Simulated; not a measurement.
**Cu_i (void) in AlN (P6_3mc), charge +2**

How does the lattice of AlN (P6_3mc) respond to Cu_i (void) at charge +2, and which states lie at the filling edge? The model is a cell of 72 host atoms with 1 Cu put in.

Method: plane-wave PAW DFT, r2SCAN; relaxation and single points of a defect supercell at fixed charge in a uniform background.

## 1. Set-up

The cell holds 73 atoms: 36 Al, 36 N and 1 Cu. Cell: a = 9.320 Å, b = 9.320 Å, c = 9.956 Å, α = 90.0°, β = 90.0°, γ = 120.0°. It derives from AlN (space group P6_3mc). Nearest the centre at fractional (0.667, 0.667, 0.345): Cu73 at 0.00 Å, Al65 at 2.03 Å, N67 at 2.03 Å, Al41 at 2.03 Å, N43 at 2.03 Å, N35 at 2.03 Å, Al33 at 2.03 Å, Al66 at 2.36 Å. The cell carries charge +2.

Structure file:

```xyz
73
Lattice="9.3196 0.0000 0.0000 -4.6598 8.0710 0.0000 0.0000 0.0000 9.9565" Properties=species:S:1:pos:R:3 pbc="T T T"
Al    1.5533    0.8968    2.4852
Al    0.0000    1.7936    4.9743
N     1.5533    0.8968    4.3848
N     0.0000    1.7936    1.8957
Al    1.5533    0.8968    7.4634
Al    0.0000    1.7936    9.9525
N     1.5533    0.8968    9.3631
N     0.0000    1.7936    6.8739
Al    0.0000    3.5871    2.4852
Al   -1.5533    4.4839    4.9743
N     0.0000    3.5871    4.3848
N    -1.5533    4.4839    1.8957
Al    0.0000    3.5871    7.4634
Al   -1.5533    4.4839    9.9525
N     0.0000    3.5871    9.3631
N    -1.5533    4.4839    6.8739
Al   -1.5533    6.2774    2.4852
Al   -3.1065    7.1742    4.9743
N    -1.5533    6.2774    4.3848
N    -3.1065    7.1742    1.8957
Al   -1.5533    6.2774    7.4634
Al   -3.1065    7.1742    9.9525
N    -1.5533    6.2774    9.3631
N    -3.1065    7.1742    6.8739
Al    4.6598    0.8968    2.4852
Al    3.1065    1.7936    4.9743
N     4.6598    0.8968    4.3848
N     3.1065    1.7936    1.8957
Al    4.6598    0.8968    7.4634
Al    3.1065    1.7936    9.9525
N     4.6598    0.8968    9.3631
N     3.1065    1.7936    6.8739
Al    3.1065    3.5871    2.4852
Al    1.5533    4.4839    4.9743
N     3.1065    3.5871    4.3848
N     1.5533    4.4839    1.8957
Al    3.1065    3.5871    7.4634
Al    1.5533    4.4839    9.9525
N     3.1065    3.5871    9.3631
N     1.5533    4.4839    6.8739
Al    1.5533    6.2774    2.4852
Al    0.0000    7.1742    4.9743
N     1.5533    6.2774    4.3848
N     0.0000    7.1742    1.8957
Al    1.5533    6.2774    7.4634
Al    0.0000    7.1742    9.9525
N     1.5533    6.2774    9.3631
N     0.0000    7.1742    6.8739
Al    7.7663    0.8968    2.4852
Al    6.2130    1.7936    4.9743
N     7.7663    0.8968    4.3848
N     6.2130    1.7936    1.8957
Al    7.7663    0.8968    7.4634
Al    6.2130    1.7936    9.9525
N     7.7663    0.8968    9.3631
N     6.2130    1.7936    6.8739
Al    6.2130    3.5871    2.4852
Al    4.6598    4.4839    4.9743
N     6.2130    3.5871    4.3848
N     4.6598    4.4839    1.8957
Al    6.2130    3.5871    7.4634
Al    4.6598    4.4839    9.9525
N     6.2130    3.5871    9.3631
N     4.6598    4.4839    6.8739
Al    4.6598    6.2774    2.4852
Al    3.1065    7.1742    4.9743
N     4.6598    6.2774    4.3848
N     3.1065    7.1742    1.8957
Al    4.6598    6.2774    7.4634
Al    3.1065    7.1742    9.9525
N     4.6598    6.2774    9.3631
N     3.1065    7.1742    6.8739
Cu    3.1065    5.3807    3.4350
```

Known beforehand: the electronic dielectric constant, (4.49, 4.49, 4.72), and the static one, (8.15, 8.15, 9.65), computed on the host (DFPT, PBEsol, on the r2SCAN cell), and a cell off the functional's own equilibrium shifts the ionic part.

The cell's shortest repeat is 9.3 Å.

Spin is on, and the cell's moment is fixed at 1 μB.

## 2. Relaxation, r2SCAN

Random displacements of about 0.05 Å break the site symmetry at the start, so that the relaxation can reach a distorted minimum if there is one. Forces are taken at one point at (¼, ¼, ¼). The cell holds 2 electrons fewer than the neutral one, with a uniform background that keeps it neutral on the whole. The electron count is odd, so at least one spin is unpaired; this run locks the moment at 1 μB.

File qp2_M1.relax/input.yaml:

```yaml
crystal:
  lattice:
    - [3.10652185, 3.0e-08, 0.0]
    - [-1.55326095, 2.69032682, 0.0]
    - [0.0, 0.0, 4.97823886]
  atoms:
    - { symbol: Al, position: [0.66666667, 0.33333333, 0.49920333] }
    - { symbol: Al, position: [0.33333333, 0.66666667, 0.99920333] }
    - { symbol: "N", position: [0.66666667, 0.33333333, 0.88079667] }
    - { symbol: "N", position: [0.33333333, 0.66666667, 0.38079667] }
  supercell: [3, 3, 2]
  defects:
    - { interstitial: { symbol: Cu, position: [0.666667, 0.666667, 0.345] } }
total_charge: 2
basis:
  ecutwfc: 500
  xc_grid: 2
hamiltonian:
  xc: r2scan
  pseudopotentials: { kind: paw, paw: { folder: soft_1 } }
kpoints:
  mp_grid: { grid: [1, 1, 1], shift: [0.25, 0.25, 0.25] }
magnetization:
  spin_polarized: true
  initial_magnetization: 1
  spin_locking: { lock_magnetization: hard }
scf:
  occupations: { method: fixed }
  max_iter: 60
output:
  forces: true
  charged_corrections: { epsilon: [4.49, 4.49, 4.72], static_epsilon: [8.15, 8.15, 9.65] }
relax:
  f_tol: 0.02
  max_steps: 80
  random_displacement: { amplitude: 0.05, seed: 4348 }
checkpoint:
  write: "../qp2_M1.relax.run"
  compress: false
  write_wavefunctions: true
  write_every: 100000
```

Launch:

```sh
$ dft run input.yaml --threads 4 --pin off --max-ram 7536MiB --backend cpu --events-out ev --progress --plain --runs-dir out
```

Numbers of over 12 decimals in the logs are rounded to 6 here.

Output:

```text
[... repeated set-up lines and file paths are left out, and long positions are rounded to six places ...]
Warning: This run holds its total moment fixed (magnetization.spin_locking.lock_magnetization: hard) and mixes its density by anderson or broyden (scf.mixing.algorithm, typed or taken by auto). [...]
Engine: dft, aarch64-unknown-linux-gnu
Pseudopotentials: kind: paw
Pseudopotential: Al, paw, valence charge 3, recommended cutoff 500 eV (meta_gga), soft_1/Al.paw
Pseudopotential: N, paw, valence charge 5, recommended cutoff 500 eV (meta_gga), soft_1/N.paw
Pseudopotential: Cu, paw, valence charge 19, recommended cutoff 500 eV (meta_gga), soft_1/Cu.paw
Functional definition: r2SCAN
  parameter k0 = 0.174
  parameter k1 = 0.065
  parameter a1 = 4.9479
  exchange = r2scan_x(k0 = k0, k1 = k1, a1 = a1)
  correlation = r2scan_c
Crystal: 73 atoms, lattice volume = 748.907 Å³
Basis set: ecut = 500 eV, 18913 PW (Γ), exchange–correlation on 144×144×150 points (8 copies of the dense FFT grid, shifted against one another)
Bands: 226, of which v1, the nominal top of the filled ones, is band 153 counted from 1 (152 counted from 0)
Symmetry: 1 space group operations
k-points: 1
Non-local potential: Al, projectors of the file, l = 0: 2, l = 1: 2, l = 2: 1
Non-local potential: N, projectors of the file, l = 0: 2, l = 1: 2, l = 2: 1
Non-local potential: Cu, projectors of the file, l = 0: 3, l = 1: 2, l = 2: 3, l = 3: 1
PAW form: soft (Blöchl's): semilocal exchange-correlation on the pseudo side does not see the compensation charge
PAW frozen core: Al, regenerated for the run's functional (the file was generated under x = pbe(κ = 0.804, μ = 0.219515), c = pbe(β = 0.066725))
PAW frozen core: N, regenerated for the run's functional (the file was generated under x = pbe(κ = 0.804, μ = 0.219515), c = pbe(β = 0.066725))
PAW frozen core: Cu, regenerated for the run's functional (the file was generated under x = pbe(κ = 0.804, μ = 0.219515), c = pbe(β = 0.066725))
PAW one-centre angular grid: Al, 302 points (default); XC on 160 Gauss nodes
PAW one-centre angular grid: N, 302 points (default); XC on 160 Gauss nodes
PAW one-centre angular grid: Cu, 590 points (default); XC on 160 Gauss nodes
Initial density: superposition of atomic densities (chi_scale 0.1, normalization cell, long waves kept (reshape's long-wave potential 0.41 eV rms))
Starting moments: Σ|m| = 1 μB on 73 of 73 sites
Initial wavefunctions: pseudopotential atomic-orbital guess
Functional: x = r2scan, c = r2scan; τ floored in thin density (d = 2e-4 eV/Å³)
SCF iter   1: F=—  HF=-40110.296554 eV  |F-HF|=—  |Δ(HF+E_count)|=         —  Δρ=7.34e-2 (↑7.34e-2 ↓7.24e-2)  dr2=1.89e2  dr2_τ=4.80e0  dr2_m=3.97e-2  M=1.000 μB ∫|m|=1.005 μB  β_m=1.20  ethr=3.10e-3  ⟨swp⟩=5.0  Hψ=1461  notcnv=0  defer=140
preconditioner: auto → Resta (q_TF=auto, 2.349 Å⁻¹)  ε∞=3.3  [insulator: Δε(μ)=0.053 eV  Ē_g=15.298 eV  n_scr=162 (ndim 8)  ℏωp=23.4 eV  f_vac=0.000  ε∞_Penn≈3.3]
spin=Collinear: Resta preconditioning applied to the charge; magnetization (m = ρ↑ − ρ↓) channel mixes plain (no charge-response kernel on spin).
SCF iter   2: F=—  HF=-40071.373419 eV  |F-HF|=—  |Δ(HF+E_count)|=    3.89e1  Δρ=3.68e-2 (↑3.68e-2 ↓3.66e-2)  dr2=5.22e1  dr2_τ=3.88e-1  dr2_m=8.36e-3  M=1.000 μB ∫|m|=1.141 μB  β_m=1.20  ethr=3.10e-3  ⟨swp⟩=3.0  Hψ=791  notcnv=0  defer=142  κ⁻¹=1.0e0(r=1)
SCF iter   3: F=—  HF=-40065.022133 eV  |F-HF|=—  |Δ(HF+E_count)|=    6.35e0  Δρ=1.81e-2 (↑1.77e-2 ↓1.81e-2)  dr2=6.27e0  dr2_τ=6.56e-2  dr2_m=1.59e-2  M=1.000 μB ∫|m|=1.203 μB  β_m=1.20  ethr=3.10e-3  ⟨swp⟩=3.0  Hψ=780  notcnv=0  defer=142  κ⁻¹=6.0e-2(r=2)
SCF iter   4: F=—  HF=-40065.655158 eV  |F-HF|=—  |Δ(HF+E_count)|=   6.33e-1  Δρ=1.21e-2 (↑1.19e-2 ↓1.21e-2)  dr2=2.23e0  dr2_τ=3.13e-2  dr2_m=4.95e-3  M=1.000 μB ∫|m|=1.168 μB  β_m=1.20  ethr=2.06e-3  ⟨swp⟩=2.5  Hψ=777  notcnv=0  defer=143  κ⁻¹=8.1e-3(r=3)
SCF iter   5: F=—  HF=-40066.051746 eV  |F-HF|=—  |Δ(HF+E_count)|=   3.97e-1  Δρ=8.77e-3 (↑4.05e-3 ↓8.77e-3)  dr2=1.04e0  dr2_τ=4.86e-3  dr2_m=5.81e-2  M=1.000 μB ∫|m|=1.177 μB  β_m=1.20  ethr=7.32e-4  ⟨swp⟩=2.0  Hψ=554  notcnv=0  defer=142  κ⁻¹=4.4e-3(r=4)
SCF iter   6: F=—  HF=-40066.011187 eV  |F-HF|=—  |Δ(HF+E_count)|=   4.06e-2  Δρ=3.42e-3 (↑3.42e-3 ↓2.50e-3)  dr2=1.61e-1  dr2_τ=2.85e-3  dr2_m=1.53e-2  M=1.000 μB ∫|m|=1.148 μB  β_m=1.20  ethr=3.40e-4  ⟨swp⟩=2.0  Hψ=319  notcnv=0  defer=143  κ⁻¹=1.3e-3(r=5)
SCF iter   7: F=—  HF=-40066.066549 eV  |F-HF|=—  |Δ(HF+E_count)|=   5.54e-2  Δρ=3.27e-3 (↑1.21e-3 ↓3.27e-3)  dr2=1.12e-1  dr2_τ=5.27e-4  dr2_m=1.26e-2  M=1.000 μB ∫|m|=1.164 μB  β_m=1.20  ethr=5.26e-5  ⟨swp⟩=2.5  Hψ=703  notcnv=0  defer=143  κ⁻¹=6.1e-4(r=6)
SCF iter   8: F=—  HF=-40066.062277 eV  |F-HF|=—  |Δ(HF+E_count)|=   4.27e-3  Δρ=2.08e-3 (↑8.52e-4 ↓2.08e-3)  dr2=4.71e-2  dr2_τ=3.42e-4  dr2_m=5.34e-3  M=1.000 μB ∫|m|=1.168 μB  β_m=1.20  ethr=3.68e-5  ⟨swp⟩=2.0  Hψ=319  notcnv=0  defer=143  κ⁻¹=1.6e-4(r=7)
SCF iter   9: F=—  HF=-40066.061978 eV  |F-HF|=—  |Δ(HF+E_count)|=   2.98e-4  Δρ=1.10e-3 (↑4.85e-4 ↓1.10e-3)  dr2=1.31e-2  dr2_τ=1.37e-4  dr2_m=1.32e-3  M=1.000 μB ∫|m|=1.166 μB  β_m=1.20  ethr=1.54e-5  ⟨swp⟩=2.0  Hψ=624  notcnv=0  defer=143  κ⁻¹=1.2e-5(r=8)
SCF iter  10: F=—  HF=-40066.062084 eV  |F-HF|=—  |Δ(HF+E_count)|=   1.06e-4  Δρ=9.79e-4 (↑4.30e-4 ↓9.79e-4)  dr2=1.13e-2  dr2_τ=6.51e-5  dr2_m=8.66e-4  M=1.000 μB ∫|m|=1.165 μB  β_m=1.20  ethr=4.28e-6  ⟨swp⟩=2.0  Hψ=394  notcnv=0  defer=143  κ⁻¹=1.9e-5(r=8)
SCF iter  11: F=—  HF=-40066.061680 eV  |F-HF|=—  |Δ(HF+E_count)|=   4.04e-4  Δρ=6.23e-4 (↑2.14e-4 ↓6.23e-4)  dr2=3.82e-3  dr2_τ=2.25e-5  dr2_m=5.49e-4  M=1.000 μB ∫|m|=1.166 μB  β_m=1.20  ethr=3.70e-6  ⟨swp⟩=2.0  Hψ=544  notcnv=0  defer=143  κ⁻¹=1.2e-4(r=8)
SCF iter  12: F=—  HF=-40066.061675 eV  |F-HF|=—  |Δ(HF+E_count)|=   4.27e-6  Δρ=6.11e-4 (↑1.58e-4 ↓6.11e-4)  dr2=3.70e-3  dr2_τ=1.03e-5  dr2_m=4.39e-4  M=1.000 μB ∫|m|=1.166 μB  β_m=1.20  ethr=1.25e-6  ⟨swp⟩=2.0  Hψ=387  notcnv=0  defer=138  κ⁻¹=5.0e-5(r=8)
SCF iter  13: F=—  HF=-40066.061728 eV  |F-HF|=—  |Δ(HF+E_count)|=   5.22e-5  Δρ=2.06e-4 (↑1.01e-4 ↓2.06e-4)  dr2=4.33e-4  dr2_τ=2.23e-6  dr2_m=3.63e-5  M=1.000 μB ∫|m|=1.166 μB  β_m=1.20  ethr=1.21e-6  ⟨swp⟩=1.5  Hψ=316  notcnv=0  defer=142  κ⁻¹=6.0e-5(r=8)
SCF iter  14: F=—  HF=-40066.061848 eV  |F-HF|=—  |Δ(HF+E_count)|=   1.21e-4  Δρ=1.76e-4 (↑5.33e-5 ↓1.76e-4)  dr2=2.71e-4  dr2_τ=1.07e-6  dr2_m=3.47e-5  M=1.000 μB ∫|m|=1.166 μB  β_m=1.20  ethr=1.42e-7  ⟨swp⟩=2.0  Hψ=402  notcnv=0  defer=143  κ⁻¹=1.1e-4(r=8)
[...]
SCF iter   2: F=—  HF=-40069.889695 eV  |F-HF|=—  |Δ(HF+E_count)|=   2.74e-4  Δρ=1.14e-4 (↑9.73e-5 ↓1.14e-4)  dr2=2.16e-4  dr2_τ=9.67e-7  dr2_m=2.86e-6  M=1.000 μB ∫|m|=1.162 μB  β_m=1.20  ethr=1.63e-7  ⟨swp⟩=2.0  Hψ=776  notcnv=0  defer=138  κ⁻¹=1.0e0(r=1)
SCF iter   3: F=—  HF=-40069.889692 eV  |F-HF|=—  |Δ(HF+E_count)|=   3.59e-6  Δρ=7.14e-5 (↑7.14e-5 ↓6.38e-5)  dr2=8.70e-5  dr2_τ=4.50e-7  dr2_m=6.27e-7  M=1.000 μB ∫|m|=1.162 μB  β_m=1.20  ethr=7.08e-8  ⟨swp⟩=2.0  Hψ=320  notcnv=0  defer=137  κ⁻¹=7.0e-2(r=2)
SCF iter   4: F=—  HF=-40069.889190 eV  |F-HF|=—  |Δ(HF+E_count)|=   5.02e-4  Δρ=2.43e-5 (↑2.23e-5 ↓2.43e-5)  dr2=9.90e-6  dr2_τ=9.10e-8  dr2_m=3.63e-7  M=1.000 μB ∫|m|=1.162 μB  β_m=1.20  ethr=2.85e-8  ⟨swp⟩=2.0  Hψ=620  notcnv=0  defer=137  κ⁻¹=1.4e-2(r=3)
SCF iter   5: F=—  HF=-40069.889193 eV  |F-HF|=—  |Δ(HF+E_count)|=   2.69e-6  Δρ=1.19e-5 (↑1.08e-5 ↓1.19e-5)  dr2=2.32e-6  dr2_τ=2.60e-8  dr2_m=4.31e-8  M=1.000 μB ∫|m|=1.162 μB  β_m=1.20  ethr=3.25e-9  ⟨swp⟩=2.0  Hψ=620  notcnv=0  defer=137  κ⁻¹=4.3e-3(r=4)
SCF iter   6: F=—  HF=-40069.889193 eV  |F-HF|=—  |Δ(HF+E_count)|=   7.65e-7  Δρ=6.32e-6 (↑6.18e-6 ↓6.32e-6)  dr2=6.31e-7  dr2_τ=4.89e-9  dr2_m=7.71e-9  M=1.000 μB ∫|m|=1.162 μB  β_m=1.20  ethr=7.60e-10  ⟨swp⟩=2.0  Hψ=619  notcnv=0  defer=137  κ⁻¹=2.8e-4(r=5)
SCF iter   7: F=—  HF=-40069.889193 eV  |F-HF|=—  |Δ(HF+E_count)|=   1.44e-7  Δρ=2.91e-6 (↑2.89e-6 ↓2.91e-6)  dr2=1.21e-7  dr2_τ=1.39e-9  dr2_m=3.95e-9  M=1.000 μB ∫|m|=1.162 μB  β_m=1.20  ethr=2.07e-10  ⟨swp⟩=2.0  Hψ=619  notcnv=0  defer=137  κ⁻¹=1.2e-4(r=6)
SCF iter   8: F=-40069.889194 eV  HF=-40069.889194 eV  |F-HF|=1.07e-8  |Δ(HF+E_count)|=   3.13e-8  Δρ=9.71e-7 (↑8.00e-7 ↓9.71e-7)  dr2=1.06e-8  dr2_τ=2.00e-10  dr2_m=1.17e-9  M=1.000 μB ∫|m|=1.162 μB  ethr=3.28e-11  ⟨swp⟩=3.0  Hψ=1070  notcnv=0
SCF 14 converged in 8 iterations: F = -40069.889194 eV  dr2 = 1.06e-8
relax step  14: F+E_penalty+E_count = -40069.88919352 eV  Δ(F+E_penalty+E_count) = -2.516e-4 eV  max|allowed force component| = 4.421e-3 eV/Å  Δτ_max = 0.0029 Å  (8 SCF iters, accepted)
NSCF: frozen V_eff on 1 k-points
the band table was solved once a step of the walk had ended and its energy, with any forces and stress, was formed, with the checks that follow a solve (2459 applications of the Hamiltonian). They found nothing against the state; [...]
iter 1 solved again at ethr=3.47e-12 eV; its pass at ethr=3.10e-3 eV (dr2=1.06e-8 eV) is discarded
SCF iter   1: F=—  HF=-40069.889194 eV  |F-HF|=—  |Δ(HF+E_count)|=         —  Δρ=9.70e-7 (↑8.00e-7 ↓9.70e-7)  dr2=1.06e-8  dr2_τ=1.99e-10  dr2_m=1.17e-9  M=1.000 μB ∫|m|=1.162 μB  β_m=1.20  ethr=3.47e-12  ⟨swp⟩=1.0  Hψ=1254  notcnv=0
SCF iter   2: F=-40069.889194 eV  HF=-40069.889194 eV  |F-HF|=5.74e-9  |Δ(HF+E_count)|=   7.25e-9  Δρ=6.22e-7 (↑5.50e-7 ↓6.22e-7)  dr2=5.28e-9  dr2_τ=6.68e-11  dr2_m=9.56e-11  M=1.000 μB ∫|m|=1.162 μB  ethr=3.47e-12  ⟨swp⟩=3.0  Hψ=773  notcnv=0
SCF 15 converged in 2 iterations: F = -40069.889194 eV  dr2 = 5.28e-9
NSCF: frozen V_eff on 1 k-points
the band table was solved once a step of the walk had ended and its energy, with any forces and stress, was formed, with the checks that follow a solve (1606 applications of the Hamiltonian). They found nothing against the state; [...]
SCF converged after 2 iterations
Stability not checked: this state was not tested for a lower state beside it, because the mixer in use, unlike msr1, does not test its closes by its own steps (another_mixer; see scf.mixing.algorithm and scf.lower_state_search)
Magnetization: 1.0000 μB (153.0000 up, 152.0000 down)
Absolute magnetization: 1.1608 μB (∫|ρ↑−ρ↓|, with the PAW one-centre terms)
Spin contamination: 0.0026 ħ² per cell (⟨S²⟩ above its minimum at these occupations)
Per-site moments (μB) at R_I (Å): [(-3.1181102377143125e-5, 0.771248), (-7.343620625057178e-5, 0.777036), (0.0028268, 0.776448), [... 70 left out ...]
Free energy (F): -40069.889194 eV
Harris-Foulkes:  -40069.889194 eV  (|F-HF|=5.74e-9)
Internal energy: -40069.889194 eV  (E = F + TS)
E sigma→0 (E₀):  -40069.889194 eV
Fermi energy:    7.347267 (↑ 7.119871, ↓ 7.347267) eV
--- Per-component energies (eV) ---
  E_band       = -91.602978
  E_kinetic    = 5919.423854
  E_local      = -15614.150433  (includes V_loc(G=0)·N_el)
  E_nonlocal   = 2468.475478
  E_hartree    = 6442.706171
  E_xc         = -3514.351003
  E_vxc        = -4314.238670  (∫ρ·V_xc dr)
  E_paw        = -23608.429829  (= ΣΔE_a)
  E_vpaw       = -1667.631161  (= ΣTr[D̂ρ^β])
  E_aug_tail   = 0.000857  (compensation charges beyond the density's cutoff)
  E_vtau       = 231.105091  (kinetic-family band-sum trace: ∫τ·v_τ [+ j·A + Jᵃ·Aᵃ] dr)
  E_ewald      = -12160.034959
  E_core_change = -3.529331  (= ΣΔE_core)
  E_smearing   = -0.000000  (= −TS)
  E_closure    = 0.000000  (closes the sum)
  E_deformation_potential = 35.185573  (in the stress; not in F)
  Σ components = -40069.889194   (vs F -40069.889194, Δ=0.00e0)
--- Forces (eV/Å), atoms counted from 1 ---
  atom   1  Al     0.00094322     0.00064883    -0.00235309
  atom   2  Al    -0.00091564     0.00019173    -0.00021795
  [... 30 atoms left out ...]
  atom  33  Al    -0.00017909    -0.00168792    -0.00290926
  [... 1 atom left out ...]
  atom  35  N     -0.00227893    -0.00289835     0.00030147
  [... 5 atoms left out ...]
  atom  41  Al     0.00128974    -0.00035756     0.00333549
  [... 1 atom left out ...]
  atom  43  N      0.00296764    -0.00125188    -0.00325166
  [... 16 atoms left out ...]
  atom  60  N     -0.00019953    -0.00082610    -0.00117812
  [... 4 atoms left out ...]
  atom  65  Al    -0.00089641     0.00010947    -0.00127047
  atom  66  Al    -0.00322394    -0.00102300    -0.00223988
  atom  67  N      0.00156762     0.00392820     0.00025518
  atom  68  N      0.00079125    -0.00087765     0.00065304
  [... 4 atoms left out ...]
  atom  73  Cu    -0.00122168     0.00165950     0.00365557
  max |Σ_I F_I| component: 5.73e-2 eV/Å
--- Charged-cell corrections in eV (Makov–Payne, q = +2.000 e, ε = [8.150, 8.150, 9.650]) ---
  F (periodic)     = -40069.889194  (uncorrected; the corrections below are reported, never added to it)
  E_corr1          = +1.051110  (monopole, q²α_M/2ε̄L, of the cell on which ε is isotropic)
  F Makov-Payne    = -40068.838084  (F + E_corr1; no measured alignment; for a localised charge, not one spread in a band: unchecked)
  no potential alignment in this run, which stands beside a crystal: run the host's input off dft write-host-input, and read the two finished runs by dft place-levels (neither reads a slab, a wire or a sheet, whose cell leaves a vacuum)
--- Band table (eV) ---
  k-point 0 ↑: bands = ["-109.7838", "-66.2625", "-65.4050", "-65.1822", [... 218 left out ...] "18.0792", "18.1112", "18.1477", "18.5484"]
  k-point 0 ↓: bands = ["-108.9707", "-64.9481", "-64.8018", "-64.7511", [... 218 left out ...] "18.0878", "18.1200", "18.1610", "18.5641"]
--- Relaxed structure (14 steps of the walk, 10 accepted, 0 SCFs on fresh bases) ---
  F+E_penalty+E_count = -40069.88919352 eV   max|allowed force component| = 4.421e-3 eV/Å
  atoms:
    - { symbol: Al, position: [0.222495, 0.110842, 0.249413] }
    - { symbol: Al, position: [0.111875, 0.221514, 0.500562] }
    [... 30 atoms left out ...]
    - { symbol: Al, position: [0.540327, 0.423073, 0.236603] }
    [... 1 atom left out ...]
    - { symbol: N, position: [0.553666, 0.441221, 0.439696] }
    [... 5 atoms left out ...]
    - { symbol: Al, position: [0.548528, 0.784492, 0.233942] }
    [... 1 atom left out ...]
    - { symbol: N, position: [0.560417, 0.772845, 0.437342] }
    [... 16 atoms left out ...]
    - { symbol: N, position: [0.774071, 0.559257, 0.197011] }
    [... 4 atoms left out ...]
    - { symbol: Al, position: [0.910462, 0.792956, 0.236763] }
    - { symbol: Al, position: [0.787207, 0.899842, 0.508654] }
    - { symbol: N, position: [0.892497, 0.779882, 0.439682] }
    - { symbol: N, position: [0.778970, 0.889362, 0.190039] }
    [... 4 atoms left out ...]
    - { symbol: Cu, position: [0.670605, 0.662910, 0.348733] }
```

It took 8.1 min on 4 threads of Arm Neoverse V1, shared host; peak memory 2.8 GiB; 32 min of CPU time.

(Part 1 of 2 ends here.)

[Logs are printed without paths, hosts, clocks, repeated set-up lines and the standing remarks that a program may print on its own settings, such as how far it seeks lower states.]

[Hosts, paths, dates, database ids (printed as entryN), source tags and the programs' standing remarks are cut or masked in the printed files.]

[A defect's name tells the site on which it was built; relaxed atoms can leave that site.]

[For some hosts the program warned that the k-mesh of the response run may be too coarse for force constants and the static dielectric constant; such warnings are not shown here.]
